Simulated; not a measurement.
# Si_Mg (site 2) in CaMg3Si4O12 (C2), charge +2, part 2 of 2

One charge state (+2) of a antisite in CaMg3Si4O12 (C2), run in a cell of 80 host atoms with 1 Mg taken out and 1 Si put in.

Plane-wave PAW DFT, PBEsol; relaxation and single points of a defect supercell at fixed charge in a uniform background.

So far: The starting structure; Geometry, PBEsol.

## 3. Levels and charges at this geometry

Level of this step: plane-wave PAW DFT, PBEsol; single point of a charged defect supercell on the structure relaxed with PBEsol.

The relaxed structure is kept and the sampling changed to a 2×2×2 shifted mesh. This run also reports how far each state near the gap is spread.

The sampling is now a 2×2×2 shifted mesh.

Contents of qp2.point/input.yaml:

```yaml
crystal:
  checkpoint: "../qp2.relax.run"
  host: checkpoint
total_charge: 2
basis:
  ecutwfc: 420
  xc_grid: 2
hamiltonian:
  xc: pbesol
kpoints:
  mp_grid: { grid: [2, 2, 2], shift: [0.5, 0.5, 0.5] }
scf:
  occupations: { method: fermi_dirac, width: 0.01 }
  max_iter: 60
output:
  forces: true
  eigenvalues: true
  charged_corrections:
    epsilon: [[2.95, 0.0, 0.03], [0.0, 2.96, 0.0], [0.03, 0.0, 3.03]]
    static_epsilon: [[8.32, 0.0, -0.49], [0.0, 8.02, 0.0], [-0.49, 0.0, 7.21]]
    defect_position: [0.372296, 0.627704, 0.372296]
  eigenstates: { localisation: true }
  populations: true
  band_densities: [{ bands: [v1, v1] }, { bands: [c1, c1] }]
  write_density: true
  write_potential: true
  volumetric_format: npy
  elf: true
checkpoint:
  read: "../qp2.relax.run"
  write: "../qp2.point.run"
  compress: false
  write_wavefunctions: false
  write_every: 100000
```

Command:

```
> dft run input.yaml --threads 4 --pin off --max-ram 7536MiB --backend cpu --events-out ev --progress --plain --runs-dir out
```

Numbers of over 12 decimals in the logs are rounded to 6 here.

Log:

```text
[...]
crystal.checkpoint: the structure is that of <dir>, a `relax` run, at its step 9: its result, under pbesol at a charge of 2 e; 80 atoms read, 0 with a starting moment; crystal.structure_sha256 for this input is
[...]
Crystal: 80 atoms, lattice volume = 867.851 Å³
Basis set: ecut = 420 eV, 16945 PW (Γ), exchange–correlation on 144×144×180 points (8 copies of the dense FFT grid, shifted against one another)
Bands: 332, of which v1, the nominal top of the filled ones, is band 252 counted from 1 (251 counted from 0)
Symmetry: 1 space group operations
[...]
k-points: 4 of 8 (time reversal used)
[...]
Stability of the state it starts from, as read at its close in the unpolarized treatment: not read negative (Ritz values of 1 − χ₀K, real part plus size of imaginary part, from 1.1 to 1.5, by its mixing steps under no symmetry)
[...]
iter 1 solved again at ethr=3.25e-7 eV; its pass at ethr=3.10e-3 eV (dr2=1.64e-3 eV) is discarded
[...]
SCF iter   5: F=-65818.931369 eV  HF=-65818.931369 eV  |F-HF|=8.37e-9  |Δ(HF+E_count)|=   6.67e-8  Δρ=3.02e-6  dr2=6.39e-8  ethr=1.98e-11  ⟨swp⟩=12.0  Hψ=8974  notcnv=0
SCF 1 converged in 5 iterations: F = -65818.931369 eV  dr2 = 6.39e-8
[...]
SCF converged after 5 iterations
Free energy (F): -65818.931369 eV
[...]
Internal energy: -65818.931369 eV  (E = F + TS)
E sigma→0 (E₀):  -65818.931369 eV
Fermi energy:    8.071850 eV
[...]
--- Forces (eV/Å), atoms counted from 1 ---
  atom   1  Ca     0.00033545    -0.01044732     0.00427468
  atom   2  Ca    -0.00440334    -0.00453738    -0.00450263
  [... 10 atoms left out ...]
  atom  13  Si    -0.00294092     0.00363692    -0.00337548
  [... 3 atoms left out ...]
  atom  17  Si     0.00023996     0.00907795    -0.00351543
  [... 3 atoms left out ...]
  atom  21  Si     0.00420862     0.00812051    -0.00001241
  [... 21 atoms left out ...]
  atom  43  O     -0.00297939     0.00307521     0.00323450
  [... 2 atoms left out ...]
  atom  46  O      0.00145847     0.01182968     0.00382046
  [... 3 atoms left out ...]
  atom  50  O      0.00021795    -0.00143024    -0.00512507
  [... 4 atoms left out ...]
  atom  55  O      0.00250734    -0.00433494     0.00065349
  [... 9 atoms left out ...]
  atom  65  O     -0.00066889     0.00168705    -0.00246361
  [... 3 atoms left out ...]
  atom  69  O     -0.00370683     0.00003257     0.00248680
  [... 3 atoms left out ...]
  atom  73  O     -0.00048487    -0.00408174    -0.00102267
  [... 7 atoms left out ...]
  max |Σ_I F_I| component: 1.88e-4 eV/Å
[...]
F Makov-Payne    = n/a  (the rows are of the electrons' constant alone; dft place-levels tells what screens the charge)
[...]
--- Band table (eV) ---
[...]
[... further k-points left out ...]
--- Löwdin populations: 80 sites ---
  site symbol       q [e]
     0     Ca      8.2385
     1     Ca      8.2344
  [... 10 atoms left out ...]
    12     Si      2.3142
  [... 3 atoms left out ...]
    16     Si      2.3405
  [... 3 atoms left out ...]
    20     Si      2.3406
  [... 21 atoms left out ...]
    42      O      6.8445
  [... 2 atoms left out ...]
    45      O      6.8444
  [... 3 atoms left out ...]
    49      O      6.7609
  [... 4 atoms left out ...]
    54      O      6.7610
  [... 9 atoms left out ...]
    64      O      6.8122
  [... 3 atoms left out ...]
    68      O      6.8122
  [... 3 atoms left out ...]
    72      O      6.8013
  [... 7 atoms left out ...]
  spilling = 0.011589 (of n_electrons = 504.000000)
--- Band densities, each state counted as filled ---
  window                                       electrons  max residual (eV)  cut levels
  bands: [v1, v1]                               2.000000             2.2e-9           0
  bands: [c1, c1]                               2.000000             1.7e-4           0
```

It took 1.7 min on 4 threads of Arm Neoverse V1, shared host; peak memory 4.8 GiB.

The column dr2 measures how far the density is from self-consistency, as an energy; F and HF (Harris–Foulkes) agree once it is small.

Under PBEsol at a 2×2×2 shifted mesh the largest force component on this structure is 0.01 eV/Å.

From eigenstates.tsv, first k-point; energies on the run's zero. The participation number counts the atoms that a state is spread over, of 80; bands count from 0.

| spin | band | energy (eV) | occupation | participation | largest share on | share |
| --- | --- | --- | --- | --- | --- | --- |
| both | 246 | 5.560 | 2.00 | 14.2 | O57 | 0.17 |
| both | 247 | 5.601 | 2.00 | 10.0 | O63 | 0.23 |
| both | 248 | 5.620 | 2.00 | 16.3 | O63 | 0.13 |
| both | 249 | 5.684 | 2.00 | 17.2 | O58 | 0.13 |
| both | 250 | 5.717 | 2.00 | 13.0 | O63 | 0.18 |
| both | 251 | 5.756 | 2.00 | 9.5 | O61 | 0.17 |
| both | 252 | 10.375 | 0.00 | 14.8 | Si13 | 0.21 |
| both | 253 | 11.335 | 0.00 | 29.3 | Si13 | 0.13 |
| both | 254 | 12.295 | 0.00 | 34.3 | Mg14 | 0.10 |
| both | 255 | 12.419 | 0.00 | 33.1 | Mg15 | 0.11 |
| both | 256 | 12.453 | 0.00 | 37.4 | O50 | 0.07 |

Under PBEsol at the first k-point of a 2×2×2 shifted mesh, the highest filled state is spread over 10 of 80 atoms, and the lowest empty one, 4.62 eV above it, is spread over 15 of 80 atoms.

Löwdin populations of the atoms near the centre, and their excess over far atoms of the same element, which can also hold differences between inequivalent host sites (the log counts sites from 0):

| atom | distance from the centre (Å) | electrons | excess |
| --- | --- | --- | --- |
| Si13 | 0.36 | 2.314 | -0.069 |
| O55 | 1.56 | 6.761 | -0.208 |
| O50 | 1.57 | 6.761 | -0.208 |
| O43 | 1.92 | 6.845 | -0.125 |
| O46 | 1.92 | 6.844 | -0.125 |
| Si21 | 3.04 | 2.341 | -0.043 |
| Si17 | 3.04 | 2.340 | -0.043 |
| O65 | 3.10 | 6.812 | -0.157 |

Smooth density of the highest filled band in the bc plane at fractional x = 0.372, through the centre, with atoms of Ca and Si and Mg and O within 0.45 Å of it.

Values in units of 1e-2 Å⁻³, 13 rows by 16 columns, each cell a mean:
```
0.0 0.0 0.0 0.0 0.0 0.1 0.2 0.1 0.0 0.0 0.1 0.0 0.1 0.2 0.2 0.1
0.1 0.0 0.0 0.0 0.0 0.0 0.1 0.2 0.1 0.0 0.0 0.0 0.1 0.1 0.2 0.2
0.0 0.0 0.0 0.0 0.0 0.1 0.1 0.0 0.0 0.0 0.0 0.0 0.1 0.2 0.2 0.1
0.1 0.0 0.3 0.6 0.1 0.0 0.0 0.0 0.0 0.0 0.0 0.0 0.0 0.0 0.1 0.1
0.1 0.0 0.0 0.2 0.1 0.0 0.0 0.0 0.0 0.0 0.0 0.0 0.0 0.0 0.0 0.1
0.0 0.0 0.0 0.0 0.0 0.0 0.0 0.0 0.0 0.0 0.0 0.0 0.1 0.1 0.0 0.0
0.0 0.0 0.0 0.0 0.0 0.0 0.0 0.0 0.0 0.0 0.0 0.0 0.0 0.1 0.0 0.0
0.0 0.0 0.0 0.0 0.0 0.0 0.0 0.0 0.0 0.0 0.0 0.0 0.0 0.0 0.1 0.1
0.0 0.0 0.0 0.0 0.0 0.0 0.0 0.0 0.0 0.0 0.0 0.0 0.0 0.0 0.0 0.0
0.1 0.9 2.5 0.3 0.0 0.0 0.0 0.0 0.0 0.0 0.0 0.0 0.0 0.0 0.0 0.0
0.1 0.3 2.5 1.3 0.0 0.0 0.0 0.0 0.0 0.0 0.0 0.0 0.0 0.0 0.0 0.1
0.1 0.0 0.0 0.0 0.0 0.0 0.0 0.1 0.2 0.0 0.0 0.0 0.0 0.0 0.0 0.0
0.0 0.0 0.0 0.0 0.0 0.0 0.0 0.0 0.3 0.4 0.1 0.0 0.0 0.0 0.0 0.0
```
Columns run along b (9.6 Å), rows up along c (13.2 Å). Atoms in or near the plane, at fractional coordinates: Ca at (0.10, 0.40), Ca at (0.10, 0.91), Si at (0.61, 0.39), Mg at (0.63, 0.87), O at (0.18, 0.20), O at (0.21, 0.68), O at (0.55, 0.06), O at (0.56, 0.55).

Smooth density of the lowest empty band in the bc plane at fractional x = 0.372, through the centre, with atoms of Ca and Si and Mg and O within 0.45 Å of it.

Ten steps, logarithmic in the rise over the least value, from '_' (0.00 Å⁻³) to '@' (0.27 Å⁻³), each cell a mean:
```
______________________________________________________
______________________________________________________
______________________________________________________
______________________________________________________
______________________________________________________
____________________________________......____________
____________________..........________________________
________..----..____....::::::....____________________
____________....____....::::::::::..__________________
________________________..::--::::::..________________
__________............____..--==::......______________
________................____--**##==__________________
________......::::..______..::::--::______..__________
__________............____..::--++++==--......________
________________......____..==**######++::........____
____________________......::==##@@@@@@##--..____......
________________________..::--++##@@@@%%++--==::..::::
::__..::__________________..::--++**####**----::__..--
::__..==--::::..____________....::--==++++--..______..
__..__..::::--::....____________......::::::..________
____..________......__________________________________
________________....________..________________________
____________________________....______________________
______________________________________________________
```
Columns run along b (9.6 Å), rows up along c (13.2 Å). Atoms in or near the plane, at fractional coordinates: Ca at (0.10, 0.40), Ca at (0.10, 0.91), Si at (0.61, 0.39), Mg at (0.63, 0.87), O at (0.18, 0.20), O at (0.21, 0.68), O at (0.55, 0.06), O at (0.56, 0.55).

ELF in the bc plane at fractional x = 0.372, through the centre, with atoms of Ca and Si and Mg and O within 0.45 Å of it. It is the smooth field of the valence electrons, not physical close to the nuclei.

Values, 13 rows by 16 columns, each cell a mean:
```
0.82 0.78 0.46 0.05 0.03 0.13 0.23 0.12 0.12 0.38 0.45 0.27 0.13 0.21 0.18 0.24
0.29 0.69 0.82 0.39 0.05 0.08 0.09 0.16 0.10 0.33 0.31 0.14 0.12 0.11 0.13 0.10
0.14 0.33 0.38 0.18 0.04 0.13 0.15 0.05 0.03 0.05 0.18 0.15 0.14 0.33 0.24 0.12
0.28 0.60 0.79 0.74 0.45 0.08 0.05 0.04 0.02 0.05 0.10 0.12 0.05 0.08 0.22 0.35
0.74 0.44 0.49 0.70 0.78 0.36 0.12 0.40 0.34 0.19 0.36 0.63 0.54 0.18 0.24 0.66
0.38 0.38 0.17 0.13 0.24 0.16 0.09 0.59 0.76 0.68 0.51 0.45 0.65 0.51 0.13 0.16
0.59 0.42 0.12 0.02 0.01 0.06 0.15 0.21 0.51 0.74 0.74 0.34 0.20 0.25 0.12 0.23
0.64 0.84 0.77 0.20 0.03 0.05 0.23 0.46 0.39 0.24 0.29 0.24 0.12 0.13 0.23 0.14
0.13 0.38 0.51 0.28 0.05 0.13 0.10 0.14 0.34 0.35 0.22 0.61 0.69 0.50 0.17 0.06
0.43 0.76 0.70 0.45 0.10 0.06 0.13 0.08 0.03 0.04 0.06 0.18 0.39 0.50 0.44 0.21
0.32 0.48 0.71 0.78 0.63 0.11 0.09 0.16 0.10 0.07 0.16 0.26 0.17 0.06 0.19 0.41
0.57 0.39 0.26 0.39 0.44 0.16 0.23 0.73 0.72 0.55 0.34 0.63 0.72 0.45 0.12 0.37
0.24 0.15 0.08 0.04 0.03 0.05 0.06 0.35 0.71 0.73 0.72 0.33 0.44 0.45 0.18 0.10
```
Columns run along b (9.6 Å), rows up along c (13.2 Å). Atoms in or near the plane, at fractional coordinates: Ca at (0.10, 0.40), Ca at (0.10, 0.91), Si at (0.61, 0.39), Mg at (0.63, 0.87), O at (0.18, 0.20), O at (0.21, 0.68), O at (0.55, 0.06), O at (0.56, 0.55).

From the caveats of place-levels on the PBEsol run of this state at a 2×2×2 shifted mesh, each cut to its opening words:

- charge +2: it parts from the run at its places by a charge that spreads by about 2.7 Å along one vector (1.3 Å or more is wide), by its potential at epsilon [[2.95, 0, [...]
- charge +2: the far atoms show a dipole or second moment of the defect's charge, for which the correction takes or leaves out 0.053 eV: further moments aren't read, and [...]
- charge +2: its displacements don't fall off away from the defect: farther atoms stand 0.077 Å off the host's places

## 4. Results

* charge: +2
* total moment: none, the run has no spin polarisation
* energy gained in the first finished relaxation of this state as set up: 6.68 eV, from the randomly displaced start
* largest displacement from the ideal sites: 0.52 Å
* neighbours of Si13: O 1.65, O 1.65, O 1.68, O 1.68, Mg 2.98, Mg 2.98, Mg 3.01 Å
* move of Si13 off its site: 0.36 Å
* highest filled state at the first k-point: spread over 10 of 80 atoms
* lowest empty state at the first k-point: 4.62 eV above it, spread over 15 of 80 atoms

In words: At charge +2 the cell relaxes by 6.68 eV from its start (a figure that depends in part on that start) in its first finished relaxation; after the last one (PBEsol) atoms stand up to 0.52 Å from the ideal sites; at the first k-point the highest filled state is spread over 10 of 80 atoms and the lowest empty one lies 4.62 eV above it. place-levels (PBEsol) holds charge +2 at 0 μB, and puts (+2/+1) at 2.61 eV above the valence top, with a gap of 4.79 eV. The energy fell by 6.675 eV from the randomly displaced start; against the sites as typed, O50 ends farthest off, by 0.52 Å, once the mean shift is taken out. Against a neutral run at the same places, place-levels reads the difference in charge as wide (2.65 Å where it is widest against the cell, wide from 1.25 Å); the carrier so read can be that of either run. Keep in mind: PBEsol makes the gap too small and tends to spread out bound carriers.

[Logs are printed without paths, hosts, clocks, repeated set-up lines and the standing remarks that a program may print on its own settings, such as how far it seeks lower states.]

[Hosts, paths, dates, database ids (printed as entryN), source tags and the programs' standing remarks are cut or masked in the printed files.]

[A defect's name tells the site on which it was built; relaxed atoms can leave that site.]

[For some hosts the program warned that the k-mesh of the response run may be too coarse for force constants and the static dielectric constant; such warnings are not shown here.]
